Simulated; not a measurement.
**V_Cl (+1) in a 24-atom cell of SrClF (P4/nmm)**

Aim: the structure, spin and electronic states of V_Cl in SrClF (P4/nmm) with charge +1. The model is a cell of 24 host atoms with 1 Cl taken out.

Program: an electronic-structure code. Level of theory: plane-wave PAW DFT, PBEsol; relaxation and single points of a defect supercell at fixed charge in a uniform background. Results are calculated unless marked as measured.

## 1. The structure

The cell holds 23 atoms: 8 Sr, 7 Cl and 8 F. Cell: a = 9.010 Å, b = 9.010 Å, c = 9.010 Å, α = 126.1°, β = 126.1°, γ = 79.8°. It derives from SrClF (space group P4/nmm). Nearest the centre at fractional (0.822, 0.572, 0.750): Sr7 at 3.06 Å, Sr4 at 3.08 Å, Sr2 at 3.08 Å, Sr3 at 3.08 Å, Sr1 at 3.08 Å, F19 at 3.20 Å, F21 at 3.20 Å, F17 at 3.20 Å. The cell carries charge +1.

Known beforehand: the electronic dielectric constant, (3.01, 3.01, 2.95), and the static one, (8.94, 8.94, 8.62), from a response run on this crystal (DFPT, PBEsol) at that run's own cell.

The cell's shortest repeat is 8.2 Å.

## 2. Relaxation, PBEsol

Random displacements of about 0.05 Å break the site symmetry at the start, so that the relaxation can reach a distorted minimum if there is one. Forces are taken at the zone centre alone. The cell holds 1 electron fewer than the neutral one, with a uniform background that keeps it neutral on the whole.

The input, qp1.relax/input.yaml:

```yaml
crystal:
  lattice:
    - [-4.08544465, 4.08544465, 6.91312049]
    - [4.08544465, -4.08544465, 6.91312049]
    - [4.08544465, 4.08544465, -6.91312049]
  atoms:
    - { symbol: Sr, position: [0.14934499, 0.39934499, 0.75] }
    - { symbol: Sr, position: [0.14934499, 0.89934499, 0.25] }
    - { symbol: Sr, position: [0.64934499, 0.39934499, 0.25] }
    - { symbol: Sr, position: [0.64934499, 0.89934499, 0.75] }
    - { symbol: Sr, position: [0.10065501, 0.35065501, 0.25] }
    - { symbol: Sr, position: [0.10065501, 0.85065501, 0.75] }
    - { symbol: Sr, position: [0.60065501, 0.35065501, 0.75] }
    - { symbol: Sr, position: [0.60065501, 0.85065501, 0.25] }
    - { symbol: Cl, position: [0.32180771, 0.07180771, 0.75] }
    - { symbol: Cl, position: [0.32180771, 0.57180771, 0.25] }
    - { symbol: Cl, position: [0.82180771, 0.07180771, 0.25] }
    - { symbol: Cl, position: [0.82180771, 0.57180771, 0.75] }
    - { symbol: Cl, position: [0.42819229, 0.17819229, 0.25] }
    - { symbol: Cl, position: [0.42819229, 0.67819229, 0.75] }
    - { symbol: Cl, position: [0.92819229, 0.17819229, 0.75] }
    - { symbol: Cl, position: [0.92819229, 0.67819229, 0.25] }
    - { symbol: F, position: [0.25, 0.25, 0.5] }
    - { symbol: F, position: [0.25, 0.75, 0.0] }
    - { symbol: F, position: [0.75, 0.25, 0.0] }
    - { symbol: F, position: [0.75, 0.75, 0.5] }
    - { symbol: F, position: [0.0, 0.0, 0.0] }
    - { symbol: F, position: [0.0, 0.5, 0.5] }
    - { symbol: F, position: [0.5, 0.0, 0.5] }
    - { symbol: F, position: [0.5, 0.5, 0.0] }
  supercell: [1, 1, 1]
  defects: [{ vacancy: 11 }]
total_charge: 1
basis:
  ecutwfc: 420
  xc_grid: 2
hamiltonian:
  xc: pbesol
  pseudopotentials: { kind: paw, paw: { folder: soft_1 }, xc_functional: pbe }
kpoints:
  mp_grid: { grid: [1, 1, 1] }
scf:
  occupations: { method: fixed }
  max_iter: 60
output:
  forces: true
  charged_corrections: { epsilon: [3.01, 3.01, 2.95], static_epsilon: [8.94, 8.94, 8.62] }
relax:
  f_tol: 0.01
  max_steps: 80
  random_displacement: { amplitude: 0.05, seed: 9442 }
checkpoint:
  write: "../qp1.relax.run"
  compress: false
  write_wavefunctions: true
  write_every: 100000
```

Run with:

```
$ dft run input.yaml --threads 4 --pin off --max-ram 15073MiB --backend cpu --events-out ev --progress --plain --runs-dir out
```

Numbers of over 12 decimals in the logs are rounded to 6 here.

Output:

```text
[... repeated set-up lines and file paths are left out, and long positions are rounded to six places ...]
Engine: dft, aarch64-unknown-linux-gnu
Pseudopotentials: kind: paw
Pseudopotential: Sr, paw, valence charge 10, recommended cutoff 420 eV (normal), soft_1/Sr.paw
Pseudopotential: Cl, paw, valence charge 7, recommended cutoff 420 eV (normal), soft_1/Cl.paw
Pseudopotential: F, paw, valence charge 7, recommended cutoff 420 eV (normal), soft_1/F.paw
Functional definition: PBEsol
  exchange = pbesol_x
  correlation = pbesol_c
Crystal: 23 atoms, lattice volume = 461.544 Å³
Basis set: ecut = 420 eV, 9051 PW (Γ), exchange–correlation on 128×128×128 points (8 copies of the dense FFT grid, shifted against one another)
Bands: 115, of which v1, the nominal top of the filled ones, is band 92 counted from 1 (91 counted from 0)
Symmetry: 1 space group operations
k-points: 1
Non-local potential: Sr, projectors of the file, l = 0: 3, l = 1: 2, l = 2: 2
Non-local potential: Cl, projectors of the file, l = 0: 2, l = 1: 2, l = 2: 1
Non-local potential: F, projectors of the file, l = 0: 2, l = 1: 2, l = 2: 1
PAW form: soft (Blöchl's): semilocal exchange-correlation on the pseudo side does not see the compensation charge
PAW frozen core: Sr, regenerated for the run's functional, and the local potential with it (the file was generated under x = pbe(κ = 0.804, μ = 0.219515), c = pbe(β = 0.066725))
PAW frozen core: Cl, regenerated for the run's functional, and the local potential with it (the file was generated under x = pbe(κ = 0.804, μ = 0.219515), c = pbe(β = 0.066725))
PAW frozen core: F, regenerated for the run's functional, and the local potential with it (the file was generated under x = pbe(κ = 0.804, μ = 0.219515), c = pbe(β = 0.066725))
PAW one-centre angular grid: Sr, 110 points (default); XC on 64 Gauss nodes
PAW one-centre angular grid: Cl, 110 points (default); XC on 64 Gauss nodes
PAW one-centre angular grid: F, 110 points (default); XC on 64 Gauss nodes
Initial density: superposition of atomic densities (chi_scale 0.1, normalization cell, long waves kept (reshape's long-wave potential 0.20 eV rms))
Initial wavefunctions: pseudopotential atomic-orbital guess
Functional: x = pbesol(κ = 0.804, μ = 0.123457), c = pbesol(β = 0.046)
SCF iter   1: F=—  HF=-41852.644118 eV  |F-HF|=—  |Δ(HF+E_count)|=         —  Δρ=1.48e-1  dr2=9.99e1  ethr=3.10e-3  ⟨swp⟩=6.0  Hψ=476  notcnv=0  defer=21
preconditioner: auto → Resta (q_TF=auto, 2.341 Å⁻¹)  ε∞=3.3  [insulator: Δε(μ)=1.758 eV  Ē_g=14.751 eV  n_scr=88 (ndim 8)  ℏωp=22.4 eV  f_vac=0.003  ε∞_Penn≈3.3]
SCF iter   2: F=—  HF=-41831.225554 eV  |F-HF|=—  |Δ(HF+E_count)|=    2.14e1  Δρ=7.13e-2  dr2=1.40e1  ethr=3.10e-3  ⟨swp⟩=4.0  Hψ=311  notcnv=0  defer=21
SCF iter   3: F=—  HF=-41827.781131 eV  |F-HF|=—  |Δ(HF+E_count)|=    3.44e0  Δρ=1.87e-2  dr2=2.41e0  ethr=3.10e-3  ⟨swp⟩=3.0  Hψ=211  notcnv=0  defer=21
SCF iter   4: F=—  HF=-41827.105963 eV  |F-HF|=—  |Δ(HF+E_count)|=   6.75e-1  Δρ=6.71e-3  dr2=2.63e-1  ethr=1.31e-3  ⟨swp⟩=3.0  Hψ=206  notcnv=0  defer=21
SCF iter   5: F=—  HF=-41827.099912 eV  |F-HF|=—  |Δ(HF+E_count)|=   6.05e-3  Δρ=1.86e-3  dr2=1.81e-2  ethr=1.43e-4  ⟨swp⟩=4.0  Hψ=185  notcnv=0  defer=21
SCF iter   6: F=—  HF=-41827.107151 eV  |F-HF|=—  |Δ(HF+E_count)|=   7.24e-3  Δρ=9.12e-4  dr2=4.16e-3  ethr=9.82e-6  ⟨swp⟩=5.0  Hψ=213  notcnv=0  defer=21
SCF iter   7: F=—  HF=-41827.109815 eV  |F-HF|=—  |Δ(HF+E_count)|=   2.66e-3  Δρ=8.82e-4  dr2=2.44e-3  ethr=2.26e-6  ⟨swp⟩=4.0  Hψ=185  notcnv=0  defer=21
SCF iter   8: F=—  HF=-41827.111285 eV  |F-HF|=—  |Δ(HF+E_count)|=   1.47e-3  Δρ=1.17e-4  dr2=1.04e-4  ethr=1.33e-6  ⟨swp⟩=4.0  Hψ=203  notcnv=0  defer=21
SCF iter   9: F=—  HF=-41827.111584 eV  |F-HF|=—  |Δ(HF+E_count)|=   2.98e-4  Δρ=3.68e-5  dr2=6.74e-6  ethr=5.66e-8  ⟨swp⟩=4.0  Hψ=178  notcnv=0  defer=21
SCF iter  10: F=-41827.111599 eV  HF=-41827.111599 eV  |F-HF|=3.91e-7  |Δ(HF+E_count)|=   1.50e-5  Δρ=1.76e-5  dr2=1.09e-6  ethr=1.36e-9  ⟨swp⟩=6.0  Hψ=442  notcnv=0
SCF 1 converged in 10 iterations: F = -41827.111599 eV  dr2 = 1.09e-6
  greatest PAW one-centre occupation: 0.986 electrons in one spin orbital (limit 2), on the Sr atom at site 5 (counted from 0), in its partial waves of l = 0
relax step   1: F+E_penalty+E_count = -41827.11159898 eV  Δ(F+E_penalty+E_count) = +0.000e0 eV  max|allowed force component| = 9.430e-1 eV/Å  Δτ_max = 0.0000 Å  (10 SCF iters, dr2 threshold 2.50e-6 eV, accepted)
[... the SCF cycles and remarks between the steps are left out from here to the last step ...]
relax step   2: F+E_penalty+E_count = -41827.24541615 eV  Δ(F+E_penalty+E_count) = -1.338e-1 eV  max|allowed force component| = 1.010e0 eV/Å  Δτ_max = 0.1959 Å  (7 SCF iters, dr2 threshold 5.56e-5 eV, accepted)
relax step   3: F+E_penalty+E_count = -41827.61847062 eV  Δ(F+E_penalty+E_count) = -3.731e-1 eV  max|allowed force component| = 9.809e-2 eV/Å  Δτ_max = 0.1130 Å  (7 SCF iters, dr2 threshold 6.38e-5 eV, accepted)
relax step   4: F+E_penalty+E_count = -41827.62111944 eV  Δ(F+E_penalty+E_count) = -2.649e-3 eV  max|allowed force component| = 1.023e-2 eV/Å  Δτ_max = 0.0168 Å  (6 SCF iters, dr2 threshold 6.01e-7 eV, accepted)
SCF iter   1: F=—  HF=-41827.620320 eV  |F-HF|=—  |Δ(HF+E_count)|=         —  Δρ=1.38e-4  dr2=1.78e-4  ethr=1.35e-6  ⟨swp⟩=5.0  Hψ=218  notcnv=0  defer=21
SCF iter   2: F=—  HF=-41827.620314 eV  |F-HF|=—  |Δ(HF+E_count)|=   5.90e-6  Δρ=6.93e-5  dr2=3.97e-5  ethr=9.66e-8  ⟨swp⟩=3.0  Hψ=215  notcnv=0  defer=21
SCF iter   3: F=—  HF=-41827.621207 eV  |F-HF|=—  |Δ(HF+E_count)|=   8.93e-4  Δρ=2.22e-5  dr2=1.66e-6  ethr=2.16e-8  ⟨swp⟩=2.0  Hψ=174  notcnv=0  defer=20
SCF iter   4: F=—  HF=-41827.621207 eV  |F-HF|=—  |Δ(HF+E_count)|=   6.53e-8  Δρ=1.26e-5  dr2=4.81e-7  ethr=9.05e-10  ⟨swp⟩=2.0  Hψ=183  notcnv=0  defer=20
SCF iter   5: F=-41827.621207 eV  HF=-41827.621207 eV  |F-HF|=1.22e-8  |Δ(HF+E_count)|=   4.26e-8  Δρ=3.89e-6  dr2=4.99e-8  ethr=5.43e-11  ⟨swp⟩=4.0  Hψ=528  notcnv=0
SCF 5 converged in 5 iterations: F = -41827.621207 eV  dr2 = 4.99e-8
relax step   5: F+E_penalty+E_count = -41827.62120672 eV  Δ(F+E_penalty+E_count) = -8.727e-5 eV  max|allowed force component| = 1.537e-3 eV/Å  Δτ_max = 0.0033 Å  (5 SCF iters, accepted)
NSCF: frozen V_eff on 1 k-points
the search or the solves at the SCF's close may have found levels that the self-consistency loop had missed (the run counts none). By its estimate they hold under 1e-12 electrons; where the run keeps them, the occupations were computed again with them
the band table was solved once a step of the walk had ended and its energy, with any forces and stress, was formed, with the checks that follow a solve (730 applications of the Hamiltonian). They found nothing against the state; [...]
SCF converged after 5 iterations
Free energy (F): -41827.621207 eV
Harris-Foulkes:  -41827.621207 eV  (|F-HF|=1.22e-8)
Internal energy: -41827.621207 eV  (E = F + TS)
E sigma→0 (E₀):  -41827.621207 eV
Fermi energy:    4.473219 eV
--- Per-component energies (eV) ---
  E_band       = -1004.484770
  E_kinetic    = 4514.045874
  E_local      = -12898.206793  (includes V_loc(G=0)·N_el)
  E_nonlocal   = 2794.215753
  E_hartree    = 4189.823637
  E_xc         = -2746.457735
  E_vxc        = -2845.082879  (∫ρ·V_xc dr)
  E_paw        = -27196.917447  (= ΣΔE_a)
  E_vpaw       = -949.124521  (= ΣTr[D̂ρ^β])
  E_aug_tail   = 0.006264  (compensation charges beyond the density's cutoff)
  E_ewald      = -10486.094109
  E_core_change = 1.963350  (= ΣΔE_core)
  E_smearing   = -0.000000  (= −TS)
  E_closure    = -0.000000  (closes the sum)
  E_deformation_potential = 14.248162  (in the stress; not in F)
  Σ components = -41827.621207   (vs F -41827.621207, Δ=0.00e0)
--- Forces (eV/Å), atoms counted from 1 ---
  atom   1  Sr    -0.00007958     0.00014602     0.00051191
  atom   2  Sr     0.00023395     0.00033573     0.00038232
  atom   3  Sr    -0.00020832    -0.00017723     0.00046925
  atom   4  Sr     0.00024943    -0.00018606     0.00053494
  atom   5  Sr     0.00001835     0.00014358     0.00052934
  atom   6  Sr    -0.00004027    -0.00007414    -0.00155188
  atom   7  Sr    -0.00000428    -0.00005015     0.00067636
  atom   8  Sr    -0.00010103    -0.00003911     0.00053626
  atom   9  Cl     0.00009072    -0.00003034     0.00072383
  atom  10  Cl     0.00002446    -0.00003731     0.00010324
  atom  11  Cl     0.00009474     0.00005526     0.00004524
  atom  12  Cl    -0.00084419    -0.00086483    -0.00074482
  atom  13  Cl     0.00065531    -0.00070535    -0.00070011
  atom  14  Cl    -0.00078968     0.00074360    -0.00077457
  atom  15  Cl     0.00085360     0.00078668    -0.00073398
  atom  16  F     -0.00003662     0.00010486    -0.00033116
  atom  17  F      0.00007291    -0.00042415     0.00051548
  atom  18  F      0.00014960    -0.00011893    -0.00050890
  atom  19  F     -0.00006843     0.00052908     0.00029647
  atom  20  F     -0.00066508     0.00002327     0.00030338
  atom  21  F      0.00055117    -0.00006262     0.00037637
  atom  22  F      0.00012461    -0.00011895    -0.00047197
  atom  23  F     -0.00028568     0.00002265    -0.00052640
  max |Σ_I F_I| component: 3.39e-4 eV/Å
--- Charged-cell corrections in eV (Makov–Payne, q = +1.000 e, ε = [8.940, 8.940, 8.620]) ---
  F (periodic)     = -41827.621207  (uncorrected; the corrections below are reported, never added to it)
  E_corr1          = +0.304213  (monopole, q²α_M/2ε̄L, of the cell on which ε is isotropic)
  F Makov-Payne    = -41827.316994  (F + E_corr1; no measured alignment; for a localised charge, not one spread in a band: unchecked)
  no potential alignment in this run, which stands beside a crystal: run the host's input off dft write-host-input, and read the two finished runs by dft place-levels (neither reads a slab, a wire or a sheet, whose cell leaves a vacuum)
--- Band table (eV) ---
  k-point 0: bands = ["-27.2994", "-27.2511", "-27.2368", "-27.2166", [... 107 left out ...] "12.9704", "13.0810", "13.0811", "13.0814"]
--- Relaxed structure (5 steps of the walk, 5 accepted, 0 SCFs on fresh bases) ---
  F+E_penalty+E_count = -41827.62120672 eV   max|allowed force component| = 1.537e-3 eV/Å
  atoms:
    - { symbol: Sr, position: [0.157009, 0.393413, 0.747825] }
    - { symbol: Sr, position: [0.157007, 0.907054, 0.261459] }
    - { symbol: Sr, position: [0.643375, 0.393418, 0.234191] }
    - { symbol: Sr, position: [0.643371, 0.907049, 0.747825] }
    - { symbol: Sr, position: [0.100796, 0.350844, 0.247824] }
    - { symbol: Sr, position: [0.100729, 0.850768, 0.747832] }
    - { symbol: Sr, position: [0.596405, 0.346453, 0.747830] }
    - { symbol: Sr, position: [0.600803, 0.850850, 0.247835] }
    - { symbol: Cl, position: [0.319018, 0.069058, 0.747826] }
    - { symbol: Cl, position: [0.322095, 0.572127, 0.247835] }
    - { symbol: Cl, position: [0.822083, 0.072119, 0.247813] }
    - { symbol: Cl, position: [0.442783, 0.192822, 0.268602] }
    - { symbol: Cl, position: [0.442754, 0.672065, 0.747831] }
    - { symbol: Cl, position: [0.922014, 0.192822, 0.747828] }
    - { symbol: Cl, position: [0.922013, 0.672052, 0.227061] }
    - { symbol: F, position: [0.249876, 0.250083, 0.497666] }
    - { symbol: F, position: [0.237451, 0.744843, -0.009521] }
    - { symbol: F, position: [0.750200, 0.250080, -0.002018] }
    - { symbol: F, position: [0.752155, 0.744857, 0.505175] }
    - { symbol: F, position: [-0.005189, -0.012478, -0.009508] }
    - { symbol: F, position: [-0.005195, 0.502188, 0.505166] }
    - { symbol: F, position: [0.500042, -7.858082117131733e-5, 0.497668] }
    - { symbol: F, position: [0.500041, 0.500256, -0.002002] }
```

It took 5.5 s on 4 threads of Arm Neoverse V2, shared host; peak memory 0.56 GiB; 19 s of CPU time.

Relaxation path:

| step | energy less that of the first step (eV) | largest force component (eV/Å) |
| --- | --- | --- |
| 1 | 0.0000 | 0.9430 |
| 2 | -0.1338 | 1.0102 |
| 3 | -0.5069 | 0.0981 |
| 4 | -0.5095 | 0.0102 |
| 5 | -0.5096 | 0.0015 |

The atoms that moved most (Å, from the sites as typed, ahead of the random displacement, the mean shift of all atoms taken out):

| atom | dx | dy | dz | length |
| --- | --- | --- | --- | --- |
| Cl12 | 0.085 | 0.085 | 0.062 | 0.135 |
| Cl15 | -0.085 | -0.085 | 0.062 | 0.135 |
| Cl14 | 0.085 | -0.085 | 0.062 | 0.135 |
| Cl13 | -0.085 | 0.085 | 0.062 | 0.135 |
| F17 | 0.000 | -0.060 | -0.068 | 0.091 |
| F21 | 0.060 | 0.000 | -0.068 | 0.091 |
| F19 | 0.000 | 0.060 | -0.068 | 0.091 |
| F20 | -0.060 | 0.000 | -0.068 | 0.090 |

Final coordinates:

```xyz
23
Lattice="-4.0854 4.0854 6.9131 4.0854 -4.0854 6.9131 4.0854 4.0854 -6.9131" Properties=species:S:1:pos:R:3 pbc="T T T"
Sr    4.0210    2.0894   -1.3647
Sr    4.1324   -1.9961    5.5485
Sr   -0.0644    1.9780    5.5485
Sr    4.1324    1.9780    5.5484
Sr    2.0340   -0.0091    1.4090
Sr    6.1195   -0.0090    1.4080
Sr    2.0341    4.0764    1.3483
Sr    2.0341   -0.0090    8.3221
Cl    2.0340    4.0764   -2.4870
Cl    2.0340   -0.0090    4.4686
Cl   -2.0515    4.0764    4.4686
Cl    0.0762    2.1186    2.5371
Cl    3.9921    2.1184    2.5370
Cl    0.0761    6.0343    2.5372
Cl   -0.0936    1.9488    9.4503
F     2.0340    2.0323    0.0158
F     2.0340   -2.1118    6.8565
F    -2.0515    2.0350    6.9290
F     2.0340    2.0937    6.8567
F    -0.0686   -0.0091   -0.0564
F     4.1367   -0.0091   -0.0565
F    -0.0100    4.0764    0.0159
F    -0.0073   -0.0091    6.9290
```

The largest force component ends at 0.0015 eV/Å, within the tolerance of 0.01 eV/Å. The energy fell by 0.51 eV, counted from the randomly displaced start.

The atoms nearest to the centre after the run:

| atom | distance (Å) |
| --- | --- |
| Sr7 | 3.101 |
| F17 | 3.113 |
| F20 | 3.113 |
| F21 | 3.124 |
| F19 | 3.124 |
| Sr2 | 3.153 |
| Sr1 | 3.164 |
| Sr4 | 3.165 |
| Sr3 | 3.176 |

[end of part 1 of 2]

[Logs are printed without paths, hosts, clocks, repeated set-up lines and the standing remarks that a program may print on its own settings, such as how far it seeks lower states.]

[Hosts, paths, dates, database ids (printed as entryN), source tags and the programs' standing remarks are cut or masked in the printed files.]

[A defect's name tells the site on which it was built; relaxed atoms can leave that site.]

[For some hosts the program warned that the k-mesh of the response run may be too coarse for force constants and the static dielectric constant; such warnings are not shown here.]
